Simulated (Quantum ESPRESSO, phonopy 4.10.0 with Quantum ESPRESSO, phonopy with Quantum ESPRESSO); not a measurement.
# CdS (Hawleyite): linear response and finite displacements, part 2 of 2

Do displaced supercells give the phonons of CdS (Hawleyite) that linear response gives?

Quantum ESPRESSO 7.5; DFT LDA, scalar-relativistic, plane waves, GBRV ultrasoft pseudopotentials.

So far. Step 13 (Modes along a direction of q (1 0 0)): The field moves one mode, from 245 to 293 cm⁻¹; the others stay. Step 15 (A changed mass): The top of the path falls from 308 to 229 cm⁻¹, a ratio of 0.74; a mode of that atom alone would give 0.71. The relaxed cell has a = 5.762 Å (conventional setting).

## Step 18: From forces to phonons

Forces over shifts give the constants, and symmetry fills in the rest; only wavevectors that fit the supercell are exact.

This step: DFT LDA, scalar-relativistic, plane waves, GBRV ultrasoft pseudopotentials (phonopy 4.10.0 with Quantum ESPRESSO 7.5).

phonons.py

```python
import numpy as np
from ase.io import read
from phonopy import Phonopy
from phonopy.structure.atoms import PhonopyAtoms

cell = PhonopyAtoms(symbols=['Cd', 'S'],
                    cell=[[-2.88099008, 0.0, 2.88099008], [0.0, 2.88099008, 2.88099008], [-2.88099008, 2.88099008, 0.0]],
                    scaled_positions=[[0.0, 0.0, 0.0], [0.25, 0.25, 0.25]])
ph = Phonopy(cell, supercell_matrix=np.diag([2, 2, 2]), primitive_matrix=np.eye(3))
ph.generate_displacements(distance=0.01)
n = len(ph.supercells_with_displacements)
print('displaced supercells:', n, 'of', len(ph.supercell), 'atoms')
forces = np.array([read(f'disp-{i + 1:03d}.out', format='espresso-out').get_forces() for i in range(n)])
ph.forces = forces - forces.mean(axis=1, keepdims=True)
ph.produce_force_constants()
ph.symmetrize_force_constants()
ph.run_mesh([2, 2, 2], is_gamma_center=True)
for q, w, f in zip(ph.mesh.qpoints, ph.mesh.weights, ph.mesh.frequencies):
    print('q', np.round(q, 4), 'weight', w, 'THz', np.round(f, 3))
ph.run_mesh([15, 15, 15], is_gamma_center=True)
ph.run_thermal_properties(temperatures=[100, 300, 600, 900], cutoff_frequency=0.05)
for t, F, S, C in zip(*ph.thermal_properties.thermal_properties):
    print(f'T {t:.0f} K  F {F:.3f} kJ/mol  S {S:.3f} J/K/mol  Cv {C:.3f} J/K/mol')
```

On the command line:

```bash
python phonons.py
```

This step gave:

| Property | Result |
| --- | --- |
| mean frequency | 179.7 cm⁻¹ |
| Debye temperature (second moment) | 387 K |
| logarithmic mean frequency | 139.5 cm⁻¹ |
| highest optical zone-centre mode (no LO-TO term) | 245.3 cm⁻¹ |
| lowest optical zone-centre mode | 245.3 cm⁻¹ |
| lowest mode on the q mesh (acoustic ones at the zone centre apart) | 40.74 cm⁻¹ |
| zero-point energy per atom | 33.42 meV |
| vibrational entropy at 300 K | 35.97 J/(mol atoms K) |

No LO-TO term; unit eigenvectors of the mass-weighted matrix. The modes at Γ (shares of kinetic energy by element, %):

```tsv
mode	frequency (cm⁻¹)	symmetry	Cd %	S %
1	0.0	T2	78	22
2	0.0	T2	78	22
3	0.0	T2	78	22
4	245.3	T2	22	78
5	245.3	T2	22	78
6	245.3	T2	22	78
```

Frequencies (cm⁻¹) at each irreducible wavevector; negative means imaginary. Frequencies by wavevector:

```tsv
q (fractions)	star	mode 1	mode 2	mode 3	mode 4	mode 5	mode 6
0 0 0	1	0	0	0	245.3	245.3	245.3
-0.5 0 0	4	40.74	40.74	138.4	265.3	265.3	308.1
-0.5 -0.5 0	3	52.41	52.41	151.7	287.6	287.6	296.8
```

Phonopy, LO-TO term from ph.x's tensors. The phonon branches at the labelled points (cm⁻¹):

```tsv
point	branch 1	branch 2	branch 3	branch 4	branch 5	branch 6
Γ	0	0	0	245	245	293
halfway	38	38	109	266	266	294
X	52	52	152	288	288	297
halfway	52	64	148	286	287	297
U	50	84	138	281	286	299
jump to K	50	84	138	281	286	299
halfway	34	66	104	258	268	297
Γ	0	0	0	245	245	293
halfway	30	30	103	255	255	299
L	41	41	138	265	265	308
halfway	49	79	132	274	277	303
W	64	85	134	282	289	298
halfway	58	68	144	284	288	297
X	52	52	152	288	288	297
```

The phonon density of states has structure finer than the step of the table below, so its rows give means over 10 cm⁻¹, whole bins alone (the curve runs from -10 to 327 cm⁻¹). Peaks (cm⁻¹: height): Cd 47.3: 0.0498, 132.1: 0.0524, 269.9: 0.0104, 297.5: 0.00835; S 280.5: 0.0677, 299.6: 0.0931.

Phonopy on the run's constants, 17x17x17 mesh, Gaussian sigma 2.4 cm-1. Phonon density of states against wavenumber; means over each step; values in 1/cm⁻¹/cell:

```tsv
wavenumber (cm⁻¹)	Cd	S
0	8.2e-5	2.3e-5
10	8.7e-4	2.4e-4
20	0.00367	9.6e-4
30	0.0113	0.00267
40	0.0342	0.00699
50	0.0471	0.00828
60	0.0263	0.00428
70	0.0189	0.00300
80	0.0216	0.00323
90	0.0126	0.00187
100	0.00389	6.0e-4
110	0.00643	8.0e-4
120	0.0137	0.00112
130	0.0402	0.00150
140	0.0194	4.4e-4
150	0.00370	3.1e-5
160	4.0e-5	0
170	0	0
180	0	0
190	0	0
200	0	0
210	0	0
220	0	0
230	0	0
240	1.3e-4	4.6e-4
250	0.00231	0.00905
260	0.00617	0.0280
270	0.00995	0.0552
280	0.00740	0.0630
290	0.00333	0.0290
300	0.00623	0.0704
310	5.3e-4	0.00905
320	0	3.7e-6
```

Harmonic thermodynamic functions per atom, summed by phonopy over a mesh off the zone centre; melting is ignored. Thermodynamic functions:

```tsv
T (K)	F_vib (meV/atom)	S (J/mol-atom/K)	C_V (J/mol-atom/K)
0	33.42	0	0
50	32.16	6.47	8.58
100	26.7	14.4	14.77
200	4.88	26.99	21.04
300	-27.99	35.97	23.03
400	-68.91	42.72	23.83
500	-116.1	48.08	24.22
600	-168.2	52.52	24.43
700	-224.7	56.29	24.57
800	-284.8	59.58	24.66
900	-348.1	62.49	24.71
1000	-414.2	65.09	24.76
```

The path and the densities of states were interpolated afterwards from the same force constants, with ph.x's ε∞ and Born charges for the LO-TO term.

## Step 19: The two compared: QE ph.x and QE displaced cells

Worked out from the results:

```yaml
root_mean_square_difference: 0.43 cm⁻¹
largest_difference: 0.9 cm⁻¹
root_mean_square_difference_on_the_path: 0.1 cm⁻¹
largest_difference_on_the_path: 0.1 cm⁻¹
```

The 12 of 18 modes that differ most. Frequencies side by side:

```tsv
q (reciprocal lattice)	mode	QE ph.x (cm⁻¹)	QE displaced cells (cm⁻¹)
0 0 0	1	-8.07	0
0 0 0	2	-8.07	0
0 0 0	3	-8.07	0
0 0 0	4	245.2	245.3
0 0 -0.5	1	39.84	40.74
0 0 -0.5	2	39.84	40.74
0 0 -0.5	3	138.2	138.4
0 0 -0.5	4	265.1	265.3
0 0 -0.5	5	265.1	265.3
0 -0.5 -0.5	1	51.73	52.41
0 -0.5 -0.5	2	51.73	52.41
0 -0.5 -0.5	3	151.4	151.7
```

The two runs side by side. Further quantities:

```tsv
quantity	QE ph.x	QE displaced cells
CPU time (s, shared host)	780	2000
```

The interpolated bands of the two lie on top of each other.

At the solved wavevectors the largest difference (acoustic modes at Γ apart) is 0.3 % of the highest mode, but 2 % of the mode at 40 cm⁻¹ on which it sits.

## Step 20: Summary of results

```json
{
  "space group after relaxation": "F-43m",
  "volume per atom": "23.9 Å³",
  "gap on the k-mesh": "0.905 eV",
  "highest optical zone-centre mode (no LO-TO term)": "245.3 cm⁻¹",
  "highest mode moved by the LO-TO term (probably not converged in the k mesh)": "293.2 cm⁻¹",
  "mean high-frequency dielectric constant (probably not converged in the k mesh)": "7.68",
  "largest Born charge in size (third of the trace) (probably not converged in the k mesh)": "2.20 e",
  "mean static dielectric constant (probably not converged in the k mesh)": "11.0",
  "q mesh": "2×2×2",
  "lowest mode on the q mesh (acoustic ones at the zone centre apart)": "39.8 cm⁻¹",
  "zero-point energy per atom": "33.4 meV",
  "heat capacity at 300 K": "23.0 J/(mol atoms K)",
  "vibrational entropy at 300 K": "36.0 J/(mol atoms K)",
  "imaginary modes on the q mesh": "none"
}
```

QE ph.x and QE displaced cells agree to 0.90 cm⁻¹ (0.3 % of the highest mode compared) on all solved modes but the acoustic ones at Γ, without the LO-TO term. CdS (Hawleyite) is dynamically stable on the 2×2×2 mesh; its spectrum reaches 308 cm⁻¹. At the LDA level the optical modes of CdS (Hawleyite) at the zone centre (no LO-TO term) lie at 245 cm⁻¹. Along the directions run, the highest mode that the macroscopic field moves lies at 293 cm⁻¹. Lattice motion raises the mean dielectric constant from 7.677 to 10.97. ε∞, the Born charges and what follows from them are probably not converged in the k mesh. The Lyddane-Sachs-Teller relation holds: (ωLO/ωTO)² is 1.43 and ε₀/ε∞ is 1.43. QE ph.x took 2.6 times less CPU time on a shared host, ground state included. These are harmonic frequencies at zero temperature: anharmonic shifts and linewidths and thermal expansion are left out. The q mesh stands for a supercell only 8.1 Å across, so branches between the solved wavevectors are rough.

Measured cost of this study's runs, whether or not they are used above (LDA, CdS), on shared hosts:

| program | run | atoms | k-mesh | cutoff | q-mesh | supercell | hardware | runs | wall time |
| --- | --- | --- | --- | --- | --- | --- | --- | --- | --- |
| Quantum ESPRESSO's pw.x | SCF | 2 | 6×6×6 | 40 Ry | – | – | 4 MPI ranks of Arm Neoverse V2 | 1 | 2.3 s |
| Quantum ESPRESSO's pw.x | cell relaxation | 2 | 8×8×8 | 48 Ry | – | – | 4 MPI ranks of Arm Neoverse V2 | 2 | 23 to 29 s each |
| Quantum ESPRESSO's pw.x | SCF | 2 | 8×8×8 | 40 Ry | – | – | 4 MPI ranks of Arm Neoverse V2 | 1 | 4.2 s |
| Quantum ESPRESSO's ph.x | phonons by linear response | 2 | 8×8×8 | 40 Ry | 2×2×2 | – | 4 MPI ranks of Arm Neoverse V2 | 1 | 3.2 min |
| Quantum ESPRESSO's q2r.x | real-space force constants | 2 | 8×8×8 | 40 Ry | 2×2×2 | – | 1 thread of Arm Neoverse V2 | 1 | 0.45 s |
| Quantum ESPRESSO's matdyn.x | phonon dispersion | 2 | 8×8×8 | 40 Ry | 2×2×2 | – | 1 thread of Arm Neoverse V2 | 4 | 0.46 s each |
| Quantum ESPRESSO's matdyn.x | phonon density of states | 2 | 8×8×8 | 40 Ry | 2×2×2 | – | 1 thread of Arm Neoverse V2 | 1 | 2 s |
| Quantum ESPRESSO's dynmat.x | zone-centre modes, IR and Raman | 2 | 8×8×8 | 40 Ry | – | – | 1 thread of Arm Neoverse V2 | 3 | 0.45 s each |
| Quantum ESPRESSO's pw.x | SCF | 16 in the unit cell | 4×4×4 | 40 Ry | – | 2×2×2 | 1 thread of Arm Neoverse V2 | 2 | 17 to 18 min each |

Each time is that of one step. Some steps read the files of earlier runs, which need not all be listed here.

[Host names and launcher messages were left out of these logs when they were recorded.]

[Logs are printed without paths, hosts, clocks, repeated set-up lines and the standing remarks that a program may print on its own settings, such as how far it seeks lower states.]

[Hosts, paths, dates, database ids (printed as entryN), source tags and the programs' standing remarks are cut or masked in the printed files.]
